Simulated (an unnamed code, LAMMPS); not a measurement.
## Ionic liquid EMIM+ dicyanamide at 450 K (144 atoms): a reference run and its variants

Density of this cell: 1.10 g/cm³. The cell holds 144 atoms: 48 C, 30 N and 66 H. Its edges and angles: a = 11.705 Å, b = 11.705 Å, c = 11.705 Å, α = 90.0°, β = 90.0°, γ = 90.0°. 6 EMIM+, 6 dicyanamide placed at random, at 1.1 g/cm³; overlaps pushed apart, then 10 ps at 700 K with MMFF94 bonds, angles, torsions, charges and radii (Halgren, J. Comput. Chem. 17, 490 (1996)) in harmonic and 12-6 forms; charges of ions scaled by 0.8. Snapshot after 30 ps at 450 K and fixed volume.

Geometry: as in the input.

Reference run: Kohn-Sham DFT, PBE+D4, PAW (set soft_2), plane waves (unnamed code), cutoff 420 eV, Γ point, fixed occupations.

- r.m.s. force component: 1.848 eV/Å
- pressure: 1.166 GPa
- gap (highest filled to lowest empty level): 2.375 eV
- SCF cycles: 11
- time: 11 s on 4 threads of Intel Xeon 6975P-C (Granite Rapids), shared host

Variants, in no order:
A. cutoff 300 eV
B. support functions medium
C. functional PBE0+D4
D. dispersion off
E. own harder PAW set (870 eV)

Q: Order the variants from the smallest to the largest r.m.s. change of the forces.

B, E, D, A, C.

```
                       variant  Δ force, r.m.s. (meV/Å)  share of r.m.s. force (%)
   B. support functions medium                     5.97                      0.323
E. own harder PAW set (870 eV)                     10.2                      0.552
             D. dispersion off                     26.1                       1.41
              A. cutoff 300 eV                     73.0                       3.95
         C. functional PBE0+D4                      389                       21.0
```

[Logs are printed without paths, hosts, clocks, repeated set-up lines and the standing remarks that a program may print on its own settings, such as how far it seeks lower states.]

[Hosts, paths, dates, database ids (printed as entryN), source tags and the programs' standing remarks are cut or masked in the printed files.]

[The MMFF94 radii named for the starting cell were scaled by 0.96; in molecules described by MMFF94, hydrogen bound to N, O or S took a small fixed 12-6 site in their place.]
